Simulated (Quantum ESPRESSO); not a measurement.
**Magnetic state of CeO from several starts**

Aim: find out which collinear order of CeO costs least.

Calculated with Quantum ESPRESSO 7.5; PBE with U = 6 eV on Ce f (atomic projectors); plane waves with SSSP 1.3 efficiency PBE potentials, no spin-orbit coupling.

## (1) Set-up

It takes space group Fm-3m (No. 225, cubic). The conventional cell has a = 4.966 Å, b = 4.966 Å, c = 4.966 Å, α = 90.00°, β = 90.00°, γ = 90.00°. Nearest to Ce lie 6 O at 2.48 Å. Nearest to O lie 6 Ce at 2.48 Å. Farther neighbours and most contacts between anions are not listed.

As a file:

```cif
data_structure
_symmetry_space_group_name_H-M 'P 1'
_symmetry_Int_Tables_number 1
_cell_length_a 3.5117
_cell_length_b 3.5117
_cell_length_c 3.5117
_cell_angle_alpha 60.000
_cell_angle_beta 60.000
_cell_angle_gamma 60.000
_cell_volume 30.62
loop_
_atom_site_label
_atom_site_type_symbol
_atom_site_fract_x
_atom_site_fract_y
_atom_site_fract_z
_atom_site_occupancy
Ce1 Ce 0.00000 0.00000 0.00000 1
O2 O 0.50000 0.50000 0.50000 1
```

The cell comes from Materials Project 2023-11-01, a database of computed structures, and need not be the stable phase.

## (2) Run 1, typed as ferro +

The signs are those of the starting moments on the seeded atoms, the atoms that are given a moment.

pw.in

```
&CONTROL
  calculation = 'scf'
  prefix = 'pwscf'
  outdir = './tmp'
  pseudo_dir = './pseudo'
  disk_io = 'nowf'
/
&SYSTEM
  ibrav = 0
  celldm(1) = 8
  nat = 2
  ntyp = 2
  ecutwfc = 55
  ecutrho = 440
  nbnd = 16
  occupations = 'smearing'
  smearing = 'mv'
  degauss = 0.01984463
  nspin = 2
  starting_magnetization(1) = 0.0833
  starting_magnetization(2) = 0
/
&ELECTRONS
  conv_thr = 4d-09
  electron_maxstep = 150
  mixing_beta = 0.3
  startingwfc = 'atomic'
/
ATOMIC_SPECIES
Ce    140.1160 Ce.paw.z_12.atompaw.wentzcovitch.v1.2.upf
O      15.9990 O.pbe-n-kjpaw_psl.0.1.UPF
CELL_PARAMETERS alat
   0.0000000000000    0.5865571568083    0.5865571568083
   0.5865571568083    0.0000000000000    0.5865571568083
   0.5865571568083    0.5865571568083    0.0000000000000
ATOMIC_POSITIONS crystal
Ce      0.0000000000    0.0000000000    0.0000000000
O       0.5000000000    0.5000000000    0.5000000000
K_POINTS automatic
10 10 10 0 0 0
HUBBARD {atomic}
U Ce-4f 6.0000
```

Run with:

```bash
OMP_NUM_THREADS=1 mpirun -n 2 pw.x -nk 2 -in pw.in > pw.out
```

The log of the run:

```text
Program PWSCF v.7.5 starts

     file Ce.paw.z_12.atompaw.wentzcovitch.v1.2.upf: wavefunction(s)  6S 0P 5D 0D 4F 0F renormalized
     file O.pbe-n-kjpaw_psl.0.1.UPF: wavefunction(s)  2P renormalized
     Message from routine setup:
     using ibrav=0 with symmetry is DISCOURAGED, use correct ibrav instead

     K-points division:     npool     =       2
     Subspace diagonalization in iterative solution of the eigenvalue problem:

     G-vector sticks info
     --------------------
     sticks:   dense  smooth     PW     G-vecs:    dense   smooth      PW
     Sum        1345     673    211                32311    11311    1989

     Using Slab Decomposition

     bravais-lattice index     =            0
     lattice parameter (alat)  =       8.0000  a.u.
     unit-cell volume          =     206.6479 (a.u.)^3
     number of atoms/cell      =            2
     number of atomic types    =            2
     number of electrons       =        18.00
     number of Kohn-Sham states=           16
     kinetic-energy cutoff     =      55.0000  Ry
     charge density cutoff     =     440.0000  Ry
     scf convergence threshold =      4.0E-09
     mixing beta               =       0.3000
     number of iterations used =            8  plain     mixing
     Exchange-correlation= SLA  PW   PBX  PBC
                           (   1   4   3   4   0   0   0)
     Hubbard projectors: atomic
     Hubbard parameters of DFT+U (Dudarev formulation) in eV:
     U(Ce-4f) =  6.0000

     Internal variables: lda_plus_u =T, lda_plus_u_kind = 0

     Internal variables: orbital_resolved =F, hub_pot_fix =F, apply_U = F

     celldm(1)=   8.000000  celldm(2)=   0.000000  celldm(3)=   0.000000
     celldm(4)=   0.000000  celldm(5)=   0.000000  celldm(6)=   0.000000

     crystal axes: (cart. coord. in units of alat)
               a(1) = (   0.000000   0.586557   0.586557 )
               a(2) = (   0.586557   0.000000   0.586557 )
               a(3) = (   0.586557   0.586557   0.000000 )

     reciprocal axes: (cart. coord. in units 2 pi/alat)
               b(1) = ( -0.852432  0.852432  0.852432 )
               b(2) = (  0.852432 -0.852432  0.852432 )
               b(3) = (  0.852432  0.852432 -0.852432 )

     PseudoPot. # 1 for Ce read from file:
     Ce.paw.z_12.atompaw.wentzcovitch.v1.2.upf
     Pseudo is Projector augmented-wave + core cor, Zval = 12.0
     Generated using ATOMPAW code
     Shape of augmentation charge: BESSEL
     Using radial grid of 1102 points,  8 beta functions with:
                l(1) =   0
                l(2) =   0
                l(3) =   1
                l(4) =   1
                l(5) =   2
                l(6) =   2
                l(7) =   3
                l(8) =   3
     Q(r) pseudized with 0 coefficients

     PseudoPot. # 2 for O  read from file:
     O.pbe-n-kjpaw_psl.0.1.UPF
     Pseudo is Projector augmented-wave + core cor, Zval =  6.0
     Generated using "atomic" code by A. Dal Corso  v.5.0.99 svn rev. 10869
     Shape of augmentation charge: BESSEL
     Using radial grid of 1095 points,  4 beta functions with:
                l(1) =   0
                l(2) =   0
                l(3) =   1
                l(4) =   1
     Q(r) pseudized with 0 coefficients

     atomic species   valence    mass     pseudopotential
     Ce               12.00   140.11600     Ce( 1.00)
     O                 6.00    15.99900     O ( 1.00)

     Starting magnetic structure
     atomic species   magnetization
     Ce              0.083
     O               0.000

     48 Sym. Ops., with inversion, found

   Cartesian axes

     site n.     atom                  positions (alat units)
         1        Ce     tau(   1) = (   0.0000000   0.0000000   0.0000000  )
         2        O      tau(   2) = (   0.5865572   0.5865572   0.5865572  )

     number of k points=    47  Marzari-Vanderbilt smearing, width (Ry)=  0.0198
                       cart. coord. in units 2pi/alat
        k(    1) = (   0.0000000   0.0000000   0.0000000), wk =   0.0010000
        k(    2) = (   0.0852432   0.0852432  -0.0852432), wk =   0.0080000
        k(    3) = (   0.1704864   0.1704864  -0.1704864), wk =   0.0080000
        k(    4) = (   0.2557296   0.2557296  -0.2557296), wk =   0.0080000
        k(    5) = (   0.3409727   0.3409727  -0.3409727), wk =   0.0080000
        [... 42 further k-points ...]

     Dense  grid:    32311 G-vectors     FFT dimensions: (  45,  45,  45)

     Smooth grid:    11311 G-vectors     FFT dimensions: (  32,  32,  32)

     Generating pointlists ...
     new r_m :   0.2420 (alat units)  1.9356 (a.u.) for type    1
     new r_m :   0.2420 (alat units)  1.9356 (a.u.) for type    2

     Initial potential from superposition of free atoms

     starting charge      17.9930, renormalised to      18.0000

     STARTING HUBBARD OCCUPATIONS:

     =================== HUBBARD OCCUPATIONS ===================
     ------------------------ ATOM    1 ------------------------
     Tr[ns(  1)] (up, down, total) =   1.00000  0.00000  1.00000
     Atomic magnetic moment for atom   1 =   1.00000
     [... lines left out ...]
     Number of occupied Hubbard levels =    1.0000

     Atomic wfc used for Hubbard projectors are NOT orthogonalized

     Starting wfcs are   36 atomic wfcs
     Checking if some PAW data can be deallocated...

     Self-consistent Calculation

     iteration #  1     ecut=    55.00 Ry     beta= 0.30
     Davidson diagonalization with overlap
     ethr =  1.00E-02,  avg # of iterations =  1.7

     =================== HUBBARD OCCUPATIONS ===================
     ------------------------ ATOM    1 ------------------------
     Tr[ns(  1)] (up, down, total) =   0.15599  0.11086  0.26685
     Atomic magnetic moment for atom   1 =   0.04514
     [... lines left out ...]
     Number of occupied Hubbard levels =    0.2668

     total energy              =    -523.52052691 Ry
     estimated scf accuracy    <       1.00738276 Ry

     total magnetization       =     0.18 Bohr mag/cell
     absolute magnetization    =     0.19 Bohr mag/cell

     iteration #  2     ecut=    55.00 Ry     beta= 0.30
     Davidson diagonalization with overlap
     ethr =  5.60E-03,  avg # of iterations =  2.1

     total energy              =    -523.72022970 Ry
     estimated scf accuracy    <       0.04602266 Ry

     total magnetization       =     0.43 Bohr mag/cell
     absolute magnetization    =     0.47 Bohr mag/cell

     iteration #  3     ecut=    55.00 Ry     beta= 0.30
     Davidson diagonalization with overlap
     ethr =  2.56E-04,  avg # of iterations =  7.8

     total energy              =    -523.73738119 Ry
     estimated scf accuracy    <       0.01924231 Ry

     total magnetization       =     0.35 Bohr mag/cell
     absolute magnetization    =     0.40 Bohr mag/cell

     [... further iterations left out ...]

     iteration # 26     ecut=    55.00 Ry     beta= 0.30
     Davidson diagonalization with overlap
     ethr =  1.20E-09,  avg # of iterations =  1.2

     total energy              =    -523.74657413 Ry
     estimated scf accuracy    <       0.00000007 Ry

     total magnetization       =     0.33 Bohr mag/cell
     absolute magnetization    =     0.38 Bohr mag/cell

     iteration # 27     ecut=    55.00 Ry     beta= 0.30
     Davidson diagonalization with overlap
     ethr =  3.64E-10,  avg # of iterations =  2.1

     total energy              =    -523.74657401 Ry
     estimated scf accuracy    <       0.00000007 Ry

     total magnetization       =     0.33 Bohr mag/cell
     absolute magnetization    =     0.38 Bohr mag/cell

     iteration # 28     ecut=    55.00 Ry     beta= 0.30
     Davidson diagonalization with overlap
     ethr =  3.64E-10,  avg # of iterations =  3.7

     total energy              =    -523.74657413 Ry
     estimated scf accuracy    <       0.00000010 Ry

     total magnetization       =     0.33 Bohr mag/cell
     absolute magnetization    =     0.38 Bohr mag/cell

     iteration # 29     ecut=    55.00 Ry     beta= 0.30
     Davidson diagonalization with overlap
     ethr =  3.64E-10,  avg # of iterations =  2.8

     Magnetic moment per site  (integrated on atomic sphere of radius R)
     atom   1 (R=0.242)  charge=  7.6888  magn=  0.2971
     atom   2 (R=0.242)  charge=  6.4883  magn= -0.0207

     End of self-consistent calculation

     =================== HUBBARD OCCUPATIONS ===================
     ------------------------ ATOM    1 ------------------------
     Tr[ns(  1)] (up, down, total) =   0.69341  0.36137  1.05478
     Atomic magnetic moment for atom   1 =   0.33204
     [... lines left out ...]
     Number of occupied Hubbard levels =    1.0548

     [... lines left out ...]
     the Fermi energy is    17.2395 ev

!    total energy              =    -523.74657417 Ry
     total all-electron energy =      -632.593467 Ry
     estimated scf accuracy    <          2.4E-10 Ry
     smearing contrib. (-TS)   =      -0.00167207 Ry
     internal energy E=F+TS    =    -523.74490210 Ry

     The total energy is F=E-TS. E is the sum of the following terms:
     one-electron contribution =       2.20594265 Ry
     hartree contribution      =      14.07900610 Ry
     xc contribution           =     -21.31676350 Ry
     ewald contribution        =    -104.65696921 Ry
     Hubbard energy            =       0.20077347 Ry
     one-center paw contrib.   =    -414.25689160 Ry

     total magnetization       =     0.33 Bohr mag/cell
     absolute magnetization    =     0.38 Bohr mag/cell

     convergence has been achieved in  29 iterations

=------------------------------------------------------------------------------=
   JOB DONE.
=------------------------------------------------------------------------------=
```

Wall time 2 min (2 MPI ranks of Arm Neoverse V1, shared host); peak memory 0.49 GiB; 4 min of CPU time.

Spin moment in the atom's sphere by atom:

```tsv
atom	spin moment in the atom's sphere (μB)
Ce1	0.297
O2	-0.021
```

Read from the output:

```yaml
smearing_term_ts: 0.02275 eV
magnetization: 0.33 μB
absolute_magnetization: 0.377 μB
final_state: ferromagnetic
```

Spin density in the ac plane of the conventional cell at fractional y = 0.000, with atoms of Ce and O within 0.2 Å of it.

Ten even steps from '0' (-0.03 e/Å³) to '9' (0.41 e/Å³), each cell a mean:
```
84100000000126
41000000000002
10000000000001
00000001000000
00000012100000
00000146210000
00001489621000
00001268410000
00000024100000
00000011000000
10000000000000
21000000000001
62100000000014
96210000000148
```
Columns run along a (5.0 Å), rows up along c (5.0 Å), edges of the conventional cell, whose origin can differ from the input's. Atoms in or near the plane, at fractional coordinates: Ce at (0.00, 0.00), Ce at (0.50, 0.50), O at (0.50, 0.00), O at (0.00, 0.50).

Valence density in the ac plane of the conventional cell at fractional y = 0.000, with atoms of Ce and O within 0.2 Å of it. It is the smooth field of the valence electrons, not physical close to the nuclei.

Ten even steps from '_' (0.1 e/Å³) to '@' (6.2 e/Å³), each cell a mean:
```
::--::____::##%%==____..::::
--::..______::::..______..::
..________________________..
____________________________
..________..::::..__________
++::______::----::..____..==
@@++..__..--::..--::____::%%
%%==____..::::::--::____::##
::..______..::--::..______::
____________....____________
____________________________
::..__________..________..::
--::..____..==++::______::--
..--::____::%%@@++..__..--::
```
Columns run along a (5.0 Å), rows up along c (5.0 Å), edges of the conventional cell, whose origin can differ from the input's. Atoms in or near the plane, at fractional coordinates: Ce at (0.00, 0.00), Ce at (0.50, 0.50), O at (0.50, 0.00), O at (0.00, 0.50).

(Part 1 of 3 ends here.)

[Logs and program files are shortened in this print: banners, set-up blocks, solver, clock and traceback lines can be left out without a mark of their own.]

[Logs are printed without paths, hosts, clocks, repeated set-up lines and the standing remarks that a program may print on its own settings, such as how far it seeks lower states.]

[Hosts, paths, dates, database ids (printed as entryN), source tags and the programs' standing remarks are cut or masked in the printed files.]

[Where a cell is said to come from a database of computed structures, the database is the Materials Project.]
